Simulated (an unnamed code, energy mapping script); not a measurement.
# Spin model of MnS2 monolayer from collinear orders, part 2 of 2

How strongly do the moments of MnS2 monolayer couple under LDA+U (3.2 eV)? The plan is to run several orders and fit a Heisenberg model.

LDA with U = 3.2 eV on Mn d, ortho-atomic projectors, cutoff 650 eV, occupation width 0.2 eV; plane waves, U on orthogonalised atomic orbitals unless named otherwise, collinear spin, no spin–orbit coupling.

So far. Step 4 (Run 2 (compensated +−; cell A, 6 atoms)): The run ends antiferromagnetic, 76.28 meV a magnetic atom above the parallel order of its cell (energies taken at zero occupation width, not the printed F). Step 5 (Parallel start in cell B (9 atoms)): The run ends ferromagnetic. For each magnetic atom its energy differs from the parallel run of the first cell by -0.59 meV, an error that one common reference would have brought in.

### Step 6. Run 4 (uncompensated ++−; cell B, 9 atoms)

This order reverses 4 of the 6 neighbours at 3.36 Å, 0 of the 6 neighbours at 5.82 Å and 4 of the 6 neighbours at 6.72 Å, counted for an average magnetic atom.

Contents of input.yaml:

```yaml
crystal:
  lattice:
    - [0.0, 5.82342824, 0.0]
    - [-5.043236793, 8.73514236, 0.0]
    - [0.0, 0.0, 17.614128]
  atoms:
    - { symbol: Mn, position: [0.0, 0.0, 0.5], spin: 4.5 }
    - { symbol: Mn, position: [0.0, 0.333333333, 0.5], spin: 4.5 }
    - { symbol: Mn, position: [0.0, 0.666666667, 0.5], spin: -4.5 }
    - { symbol: S, position: [0.333333333, 0.0, 0.574205] }
    - { symbol: S, position: [0.333333333, 0.333333334, 0.574205] }
    - { symbol: S, position: [0.333333333, 0.666666667, 0.574205] }
    - { symbol: S, position: [0.666666667, 0.666666666, 0.425795] }
    - { symbol: S, position: [0.666666667, 0.0, 0.425795] }
    - { symbol: S, position: [0.666666667, 0.333333333, 0.425795] }
magnetization:
  spin_polarized: true
kpoints:
  mp_grid: { grid: [9, 9, 1] }
hamiltonian:
  xc: lda
  hubbard:
    sites:
      - { species: Mn, l: d, u_eff: 3.2 }
      - { site: 0, l: d, u_eff: 3.2, starting_ns: [{ spin: up, occupation_matrix: mn1_major }, { spin: down, occupation_matrix: mn1_minor }] }
      - { site: 1, l: d, u_eff: 3.2, starting_ns: [{ spin: up, occupation_matrix: mn1_major }, { spin: down, occupation_matrix: mn1_minor }] }
      - { site: 2, l: d, u_eff: 3.2, starting_ns: [{ spin: up, occupation_matrix: mn1_minor }, { spin: down, occupation_matrix: mn1_major }] }
    projectors: ortho-atomic
    occupation_matrices:
      mn1_major:
        matrix:
          - [0.989, 0.0, 0.0, 0.0, 0.0]
          - [0.0, 0.837, 0.0, 0.0, -0.105]
          - [0.0, 0.0, 0.837, -0.105, 0.0]
          - [0.0, 0.0, -0.105, 0.918, 0.0]
          - [0.0, -0.105, 0.0, 0.0, 0.918]
      mn1_minor:
        matrix:
          - [0.083, 0.0, 0.0, 0.0, 0.0]
          - [0.0, 0.284, 0.0, 0.0, 0.132]
          - [0.0, 0.0, 0.284, 0.132, 0.0]
          - [0.0, 0.0, 0.132, 0.188, 0.0]
          - [0.0, 0.132, 0.0, 0.0, 0.188]
scf:
  occupations: { method: fermi_dirac, width: 0.2 }
output:
  eigenvalues: true
basis:
  ecutwfc: 650.0
```

Started as:

```sh
dft run input.yaml --threads 4 --pin off --max-ram 8192MiB --backend cpu --events-out ev --progress --plain --runs-dir out
```

Numbers of over 12 decimals in the logs are rounded to 6 here.

Output:

```text
[...]
Crystal: 9 atoms, lattice volume = 517.308 Å³
Basis set: ecut = 650 eV, 19417 PW (Γ)
Bands: 62, of which v1, the nominal top of the filled ones, is band 41 counted from 1 (40 counted from 0)
Symmetry: 12 space group operations
[...]
k-points: 12 of 81
[...]
Starting moments: Σ|m| = 13.5 μB on 3 of 9 sites
[...]
k-point 1 ↑: bands = [... 37 lower, -3.8904, -3.6958, -2.7640, -1.9073, -1.7273, -1.1275, -1.0601, -0.5847, ... 17 higher]
  k-point 2 ↑: bands = [... 37 lower, -3.7639, -3.3874, -2.5640, -2.4966, -2.0164, -1.2495, -1.0041, -0.6015, ... 17 higher]
  k-point 11 ↓: bands = [... 37 lower, -2.8861, -2.8861, -1.0228, -1.0228, -0.2187, 0.2132, 0.2132, 0.3912, ... 17 higher]
Occupation matrices written to <dir>
[key lines of the parts left out:]
SCF converged after 21 iterations
Magnetization: 3.0143 μB (42.0072 up, 38.9928 down)
Free energy (F): -16738.802276 eV
Fermi energy:    -1.649949 eV
```

Wall time 68 s (4 threads of Arm Neoverse V2, shared host); peak memory 2.6 GiB.

The run ends ferrimagnetic, 57.85 meV a magnetic atom above the parallel order of its cell (energies taken at zero occupation width, not the printed F).

### Step 7. Order 5: parallel, cell C of 9 atoms

A new cell needs its own zero of energy.

This run holds the same structure in another cell (a 5.823 → 3.362 Å, γ 30.0 → 120.0°).

Contents of input.yaml:

```yaml
crystal:
  lattice:
    - [3.362157862, 0.0, 0.0]
    - [-5.043236793, 8.73514236, 0.0]
    - [0.0, 0.0, 17.614128]
  atoms:
    - { symbol: Mn, position: [0.0, 0.0, 0.5], spin: 4.5 }
    - { symbol: Mn, position: [0.0, 0.333333333, 0.5], spin: 4.5 }
    - { symbol: Mn, position: [0.0, 0.666666667, 0.5], spin: 4.5 }
    - { symbol: S, position: [0.333333333, 0.222222222, 0.574205] }
    - { symbol: S, position: [0.333333333, 0.555555556, 0.574205] }
    - { symbol: S, position: [0.333333333, 0.888888889, 0.574205] }
    - { symbol: S, position: [0.666666667, 0.111111111, 0.425795] }
    - { symbol: S, position: [0.666666667, 0.444444444, 0.425795] }
    - { symbol: S, position: [0.666666667, 0.777777778, 0.425795] }
magnetization:
  spin_polarized: true
kpoints:
  mp_grid: { grid: [9, 3, 1] }
hamiltonian:
  xc: lda
  hubbard:
    sites:
      - { species: Mn, l: d, u_eff: 3.2 }
      - { site: 0, l: d, u_eff: 3.2, starting_ns: [{ spin: up, occupation_matrix: mn1_major }, { spin: down, occupation_matrix: mn1_minor }] }
      - { site: 1, l: d, u_eff: 3.2, starting_ns: [{ spin: up, occupation_matrix: mn1_major }, { spin: down, occupation_matrix: mn1_minor }] }
      - { site: 2, l: d, u_eff: 3.2, starting_ns: [{ spin: up, occupation_matrix: mn1_major }, { spin: down, occupation_matrix: mn1_minor }] }
    projectors: ortho-atomic
    occupation_matrices:
      mn1_major:
        matrix:
          - [0.989, 0.0, 0.0, 0.0, 0.0]
          - [0.0, 0.837, 0.0, 0.0, -0.105]
          - [0.0, 0.0, 0.837, -0.105, 0.0]
          - [0.0, 0.0, -0.105, 0.918, 0.0]
          - [0.0, -0.105, 0.0, 0.0, 0.918]
      mn1_minor:
        matrix:
          - [0.083, 0.0, 0.0, 0.0, 0.0]
          - [0.0, 0.284, 0.0, 0.0, 0.132]
          - [0.0, 0.0, 0.284, 0.132, 0.0]
          - [0.0, 0.0, 0.132, 0.188, 0.0]
          - [0.0, 0.132, 0.0, 0.0, 0.188]
scf:
  occupations: { method: fermi_dirac, width: 0.2 }
output:
  eigenvalues: true
basis:
  ecutwfc: 650.0
```

Output:

```text
[...]
Crystal: 9 atoms, lattice volume = 517.308 Å³
Basis set: ecut = 650 eV, 19351 PW (Γ)
Bands: 62, of which v1, the nominal top of the filled ones, is band 41 counted from 1 (40 counted from 0)
Symmetry: 12 space group operations
[...]
k-points: 10 of 27
[...]
Starting moments: Σ|m| = 13.5 μB on 3 of 9 sites
[...]
k-point 1 ↑: bands = [... 37 lower, -3.5468, -3.4212, -3.1446, -2.5874, -2.4210, -2.1987, -2.1330, -1.7222, ... 17 higher]
  k-point 2 ↑: bands = [... 37 lower, -3.6333, -3.5981, -3.1671, -3.0905, -2.5874, -2.4513, -2.1330, -1.7222, ... 17 higher]
  k-point 9 ↓: bands = [... 37 lower, -0.3582, 0.0907, 0.2786, 0.3122, 0.3122, 0.4485, 0.6042, 0.6042, ... 17 higher]
Occupation matrices written to <dir>
[key lines of the parts left out:]
SCF converged after 17 iterations
Magnetization: 9.0950 μB (45.0475 up, 35.9525 down)
Free energy (F): -16738.969081 eV
Fermi energy:    -1.600455 eV
```

Run time: 40 s. Hardware: 4 threads; peak memory 2.3 GiB.

The run ends ferromagnetic. For each magnetic atom its energy differs from the parallel run of the first cell by -1.08 meV, an error that one common reference would have brought in.

### Step 8. Run 6 (uncompensated ++−; cell C, 9 atoms)

This order reverses 2.67 of the 6 neighbours at 3.36 Å, 4 of the 6 neighbours at 5.82 Å and 2.67 of the 6 neighbours at 6.72 Å, counted for an average magnetic atom.

input.yaml, as its differences from that of step 7:

```diff
@@ -8,3 +8,3 @@
     - { symbol: Mn, position: [0.0, 0.333333333, 0.5], spin: 4.5 }
-    - { symbol: Mn, position: [0.0, 0.666666667, 0.5], spin: 4.5 }
+    - { symbol: Mn, position: [0.0, 0.666666667, 0.5], spin: -4.5 }
     - { symbol: S, position: [0.333333333, 0.222222222, 0.574205] }
@@ -26,3 +26,3 @@
       - { site: 1, l: d, u_eff: 3.2, starting_ns: [{ spin: up, occupation_matrix: mn1_major }, { spin: down, occupation_matrix: mn1_minor }] }
-      - { site: 2, l: d, u_eff: 3.2, starting_ns: [{ spin: up, occupation_matrix: mn1_major }, { spin: down, occupation_matrix: mn1_minor }] }
+      - { site: 2, l: d, u_eff: 3.2, starting_ns: [{ spin: up, occupation_matrix: mn1_minor }, { spin: down, occupation_matrix: mn1_major }] }
     projectors: ortho-atomic
```

Output:

```text
[...]
Crystal: 9 atoms, lattice volume = 517.308 Å³
Basis set: ecut = 650 eV, 19351 PW (Γ)
Bands: 62, of which v1, the nominal top of the filled ones, is band 41 counted from 1 (40 counted from 0)
Symmetry: 4 space group operations
[...]
k-points: 10 of 27
[...]
Starting moments: Σ|m| = 13.5 μB on 3 of 9 sites
[...]
k-point 1 ↑: bands = [... 37 lower, -2.6278, -2.4506, -2.4458, -2.2835, -1.8471, -1.0800, -0.5874, -0.4789, ... 17 higher]
  k-point 2 ↑: bands = [... 37 lower, -3.1052, -2.6250, -2.6115, -2.3156, -1.8495, -0.9614, -0.7571, -0.7044, ... 17 higher]
  k-point 9 ↓: bands = [... 37 lower, -3.5604, -3.0660, -0.9557, -0.9392, -0.1398, 0.1362, 0.1875, 0.4102, ... 17 higher]
Occupation matrices written to <dir>
[key lines of the parts left out:]
SCF converged after 25 iterations
Magnetization: 3.0309 μB (42.0155 up, 38.9845 down)
Free energy (F): -16738.838154 eV
Fermi energy:    -1.628099 eV
```

Run time: 52 s. Hardware: 4 threads; peak memory 2.3 GiB; 3.3 min of CPU time.

The run ends ferrimagnetic, 44.96 meV a magnetic atom above the parallel order of its cell (energies taken at zero occupation width, not the printed F).

### Step 9. Parallel start in cell D (12 atoms)

A new cell needs its own zero of energy.

Contents of input.yaml:

```yaml
crystal:
  lattice:
    - [3.362157862, 0.0, 0.0]
    - [-6.724315724, 11.64685648, 0.0]
    - [0.0, 0.0, 17.614128]
  atoms:
    - { symbol: Mn, position: [0.0, 0.0, 0.5], spin: 4.5 }
    - { symbol: Mn, position: [0.0, 0.25, 0.5], spin: 4.5 }
    - { symbol: Mn, position: [0.0, 0.5, 0.5], spin: 4.5 }
    - { symbol: Mn, position: [0.0, 0.75, 0.5], spin: 4.5 }
    - { symbol: S, position: [0.333333333, 0.166666667, 0.574205] }
    - { symbol: S, position: [0.333333333, 0.416666667, 0.574205] }
    - { symbol: S, position: [0.333333333, 0.666666667, 0.574205] }
    - { symbol: S, position: [0.333333333, 0.916666667, 0.574205] }
    - { symbol: S, position: [0.666666667, 0.083333333, 0.425795] }
    - { symbol: S, position: [0.666666667, 0.333333333, 0.425795] }
    - { symbol: S, position: [0.666666667, 0.583333333, 0.425795] }
    - { symbol: S, position: [0.666666667, 0.833333333, 0.425795] }
magnetization:
  spin_polarized: true
kpoints:
  mp_grid: { grid: [10, 5, 1] }
hamiltonian:
  xc: lda
  hubbard:
    sites:
      - { species: Mn, l: d, u_eff: 3.2 }
      - { site: 0, l: d, u_eff: 3.2, starting_ns: [{ spin: up, occupation_matrix: mn1_major }, { spin: down, occupation_matrix: mn1_minor }] }
      - { site: 1, l: d, u_eff: 3.2, starting_ns: [{ spin: up, occupation_matrix: mn1_major }, { spin: down, occupation_matrix: mn1_minor }] }
      - { site: 2, l: d, u_eff: 3.2, starting_ns: [{ spin: up, occupation_matrix: mn1_major }, { spin: down, occupation_matrix: mn1_minor }] }
      - { site: 3, l: d, u_eff: 3.2, starting_ns: [{ spin: up, occupation_matrix: mn1_major }, { spin: down, occupation_matrix: mn1_minor }] }
    projectors: ortho-atomic
    occupation_matrices:
      mn1_major:
        matrix:
          - [0.989, 0.0, 0.0, 0.0, 0.0]
          - [0.0, 0.837, 0.0, 0.0, -0.105]
          - [0.0, 0.0, 0.837, -0.105, 0.0]
          - [0.0, 0.0, -0.105, 0.918, 0.0]
          - [0.0, -0.105, 0.0, 0.0, 0.918]
      mn1_minor:
        matrix:
          - [0.083, 0.0, 0.0, 0.0, 0.0]
          - [0.0, 0.284, 0.0, 0.0, 0.132]
          - [0.0, 0.0, 0.284, 0.132, 0.0]
          - [0.0, 0.0, 0.132, 0.188, 0.0]
          - [0.0, 0.132, 0.0, 0.0, 0.188]
scf:
  occupations: { method: fermi_dirac, width: 0.2 }
output:
  eigenvalues: true
basis:
  ecutwfc: 650.0
```

Output:

```text
[...]
Crystal: 12 atoms, lattice volume = 689.744 Å³
Basis set: ecut = 650 eV, 25777 PW (Γ)
Bands: 83, of which v1, the nominal top of the filled ones, is band 54 counted from 1 (53 counted from 0)
Symmetry: 16 space group operations
[...]
k-points: 18 of 50
[...]
Starting moments: Σ|m| = 18 μB on 4 of 12 sites
[...]
k-point 1 ↑: bands = [... 50 lower, -3.5607, -3.4373, -2.9625, -2.9051, -2.7429, -2.6642, -2.3574, -2.0792, ... 25 higher]
  k-point 2 ↑: bands = [... 50 lower, -3.3993, -3.2407, -3.1829, -2.9692, -2.6189, -2.5707, -2.3714, -2.0423, ... 25 higher]
  k-point 17 ↓: bands = [... 50 lower, -0.1567, -0.1567, 0.2775, 0.2775, 0.3105, 0.3105, 0.5999, 0.5999, ... 25 higher]
Occupation matrices written to <dir>
[key lines of the parts left out:]
SCF converged after 17 iterations
Magnetization: 12.1130 μB (60.0565 up, 47.9435 down)
Free energy (F): -22318.622969 eV
Fermi energy:    -1.596870 eV
```

It took 1.8 min on 4 threads; peak memory 4.7 GiB.

The run ends ferromagnetic. For each magnetic atom its energy differs from the parallel run of the first cell by -0.39 meV, an error that one common reference would have brought in.

### Step 10. Order 8: compensated ++−−, cell D of 12 atoms

This order reverses 2 of the 6 neighbours at 3.36 Å, 4 of the 6 neighbours at 5.82 Å and 4 of the 6 neighbours at 6.72 Å, counted for an average magnetic atom.

input.yaml, as its differences from that of step 9:

```diff
@@ -8,4 +8,4 @@
     - { symbol: Mn, position: [0.0, 0.25, 0.5], spin: 4.5 }
-    - { symbol: Mn, position: [0.0, 0.5, 0.5], spin: 4.5 }
-    - { symbol: Mn, position: [0.0, 0.75, 0.5], spin: 4.5 }
+    - { symbol: Mn, position: [0.0, 0.5, 0.5], spin: -4.5 }
+    - { symbol: Mn, position: [0.0, 0.75, 0.5], spin: -4.5 }
     - { symbol: S, position: [0.333333333, 0.166666667, 0.574205] }
@@ -29,4 +29,4 @@
       - { site: 1, l: d, u_eff: 3.2, starting_ns: [{ spin: up, occupation_matrix: mn1_major }, { spin: down, occupation_matrix: mn1_minor }] }
-      - { site: 2, l: d, u_eff: 3.2, starting_ns: [{ spin: up, occupation_matrix: mn1_major }, { spin: down, occupation_matrix: mn1_minor }] }
-      - { site: 3, l: d, u_eff: 3.2, starting_ns: [{ spin: up, occupation_matrix: mn1_major }, { spin: down, occupation_matrix: mn1_minor }] }
+      - { site: 2, l: d, u_eff: 3.2, starting_ns: [{ spin: up, occupation_matrix: mn1_minor }, { spin: down, occupation_matrix: mn1_major }] }
+      - { site: 3, l: d, u_eff: 3.2, starting_ns: [{ spin: up, occupation_matrix: mn1_minor }, { spin: down, occupation_matrix: mn1_major }] }
     projectors: ortho-atomic
```

Output:

```text
[...]
Crystal: 12 atoms, lattice volume = 689.744 Å³
Basis set: ecut = 650 eV, 25777 PW (Γ)
Bands: 83, of which v1, the nominal top of the filled ones, is band 54 counted from 1 (53 counted from 0)
Symmetry: 4 space group operations
[...]
k-points: 18 of 50
[...]
Starting moments: Σ|m| = 18 μB on 4 of 12 sites
[...]
k-point 1 ↑: bands = [... 50 lower, -2.4121, -2.3863, -1.8217, -1.7018, -0.8991, -0.7104, -0.5744, -0.4690, ... 25 higher]
  k-point 2 ↑: bands = [... 50 lower, -2.4545, -2.2317, -2.1612, -1.8475, -0.7780, -0.6711, -0.5788, -0.4327, ... 25 higher]
  k-point 17 ↓: bands = [... 50 lower, -3.5257, -3.5257, -3.2948, -3.2948, -0.8838, -0.8838, -0.7344, -0.7344, ... 25 higher]
Occupation matrices written to <dir>
[key lines of the parts left out:]
SCF converged after 18 iterations
Magnetization: 0.0000 μB (54.0000 up, 54.0000 down)
Free energy (F): -22318.501911 eV
Fermi energy:    -1.588658 eV
```

The job ended after 72 s (4 threads; peak memory 4.6 GiB).

The run ends antiferromagnetic, 28.04 meV a magnetic atom above the parallel order of its cell (energies taken at zero occupation width, not the printed F).

### Step 11. Run 9 (uncompensated +++−; cell D, 12 atoms)

This order reverses 2 of the 6 neighbours at 3.36 Å, 3 of the 6 neighbours at 5.82 Å and 2 of the 6 neighbours at 6.72 Å, counted for an average magnetic atom.

input.yaml, as its differences from that of step 10:

```diff
@@ -8,3 +8,3 @@
     - { symbol: Mn, position: [0.0, 0.25, 0.5], spin: 4.5 }
-    - { symbol: Mn, position: [0.0, 0.5, 0.5], spin: -4.5 }
+    - { symbol: Mn, position: [0.0, 0.5, 0.5], spin: 4.5 }
     - { symbol: Mn, position: [0.0, 0.75, 0.5], spin: -4.5 }
@@ -29,3 +29,3 @@
       - { site: 1, l: d, u_eff: 3.2, starting_ns: [{ spin: up, occupation_matrix: mn1_major }, { spin: down, occupation_matrix: mn1_minor }] }
-      - { site: 2, l: d, u_eff: 3.2, starting_ns: [{ spin: up, occupation_matrix: mn1_minor }, { spin: down, occupation_matrix: mn1_major }] }
+      - { site: 2, l: d, u_eff: 3.2, starting_ns: [{ spin: up, occupation_matrix: mn1_major }, { spin: down, occupation_matrix: mn1_minor }] }
       - { site: 3, l: d, u_eff: 3.2, starting_ns: [{ spin: up, occupation_matrix: mn1_minor }, { spin: down, occupation_matrix: mn1_major }] }
```

Output:

```text
[...]
Crystal: 12 atoms, lattice volume = 689.744 Å³
Basis set: ecut = 650 eV, 25777 PW (Γ)
Bands: 83, of which v1, the nominal top of the filled ones, is band 54 counted from 1 (53 counted from 0)
Symmetry: 4 space group operations
[...]
k-points: 18 of 50
[...]
Starting moments: Σ|m| = 18 μB on 4 of 12 sites
[...]
k-point 1 ↑: bands = [... 50 lower, -2.8660, -2.8028, -2.7719, -2.3876, -2.2312, -1.7662, -1.6553, -1.1690, ... 25 higher]
  k-point 2 ↑: bands = [... 50 lower, -3.0341, -2.6987, -2.6443, -2.4322, -2.1359, -2.0358, -1.7631, -0.8738, ... 25 higher]
  k-point 17 ↓: bands = [... 50 lower, -3.2497, -0.9015, -0.8755, -0.3329, -0.2771, 0.2278, 0.2689, 0.3579, ... 25 higher]
Occupation matrices written to <dir>
[key lines of the parts left out:]
SCF converged after 28 iterations
Magnetization: 6.0588 μB (57.0294 up, 50.9706 down)
Free energy (F): -22318.493491 eV
Fermi energy:    -1.625666 eV
```

Elapsed: 2.4 min, on 4 threads; peak memory 4.7 GiB.

The run ends ferrimagnetic, 33.11 meV a magnetic atom above the parallel order of its cell (energies taken at zero occupation width, not the printed F).

### Step 12. From energies to couplings

Each energy difference is a sum of couplings weighted by the pairs that the order reverses. A few near shells are fitted to the differences by least squares. Energies are those extrapolated to zero occupation width, not the free energies F.

The orders side by side; each is measured from the parallel order in the same cell and on the same mesh:

```tsv
order	atoms	energy (meV a magnetic atom)	moments (μB)	moments kept as typed	opposed neighbours at 3.36, 5.82, 6.72 Å
parallel in cell A	6	0.00	3.23	yes	0, 0, 0
compensated +− in cell A	6	76.28	3.14	yes	4, 4, 0
parallel in cell B	9	0.00	3.23	yes	0, 0, 0
uncompensated ++− in cell B	9	57.85	3.09 to 3.16	yes	4, 0, 4
parallel in cell C	9	0.00	3.23	yes	0, 0, 0
uncompensated ++− in cell C	9	44.96	3.12 to 3.18	yes	2.67, 4, 2.67
parallel in cell D	12	0.00	3.23	yes	0, 0, 0
compensated ++−− in cell D	12	28.04	3.17	yes	2, 4, 4
uncompensated +++− in cell D	12	33.11	3.12 to 3.21	yes	2, 3, 2
```

Fitted to E = −Σ J e·e over ordered pairs of unit vectors (J > 0 favours parallel moments):

```tsv
pair	distance (Å)	neighbours	J (meV)
Mn–Mn	3.36	6	8.83
Mn–Mn	5.82	6	0.726
Mn–Mn	6.72	6	-1.60
```

A numerical setting here is looser than careful runs use (occupation width 0.2 eV); how much that matters here was not tested apart from the other changes.

The first set of runs (PBE+U (4 eV)) serves for comparison.

```tsv
quantity	this set	first set
J at 3.36 Å, meV	8.83	9.40
J at 5.82 Å, meV	0.726	0.774
J at 6.72 Å, meV	-1.60	-1.76
ordering temperature, mean field, K	369	390
heat-capacity peak, Monte Carlo, K	180	191
```

The coupling that led in the first set goes from 9.40 to 8.83 meV.

[Logs and program files are shortened in this print: banners, set-up blocks, solver, clock and traceback lines can be left out without a mark of their own.]

[Logs are printed without paths, hosts, clocks, repeated set-up lines and the standing remarks that a program may print on its own settings, such as how far it seeks lower states.]

[Hosts, paths, dates, database ids (printed as entryN), source tags and the programs' standing remarks are cut or masked in the printed files.]

[Where a cell is said to come from a database of computed structures, the database is the Materials Project.]
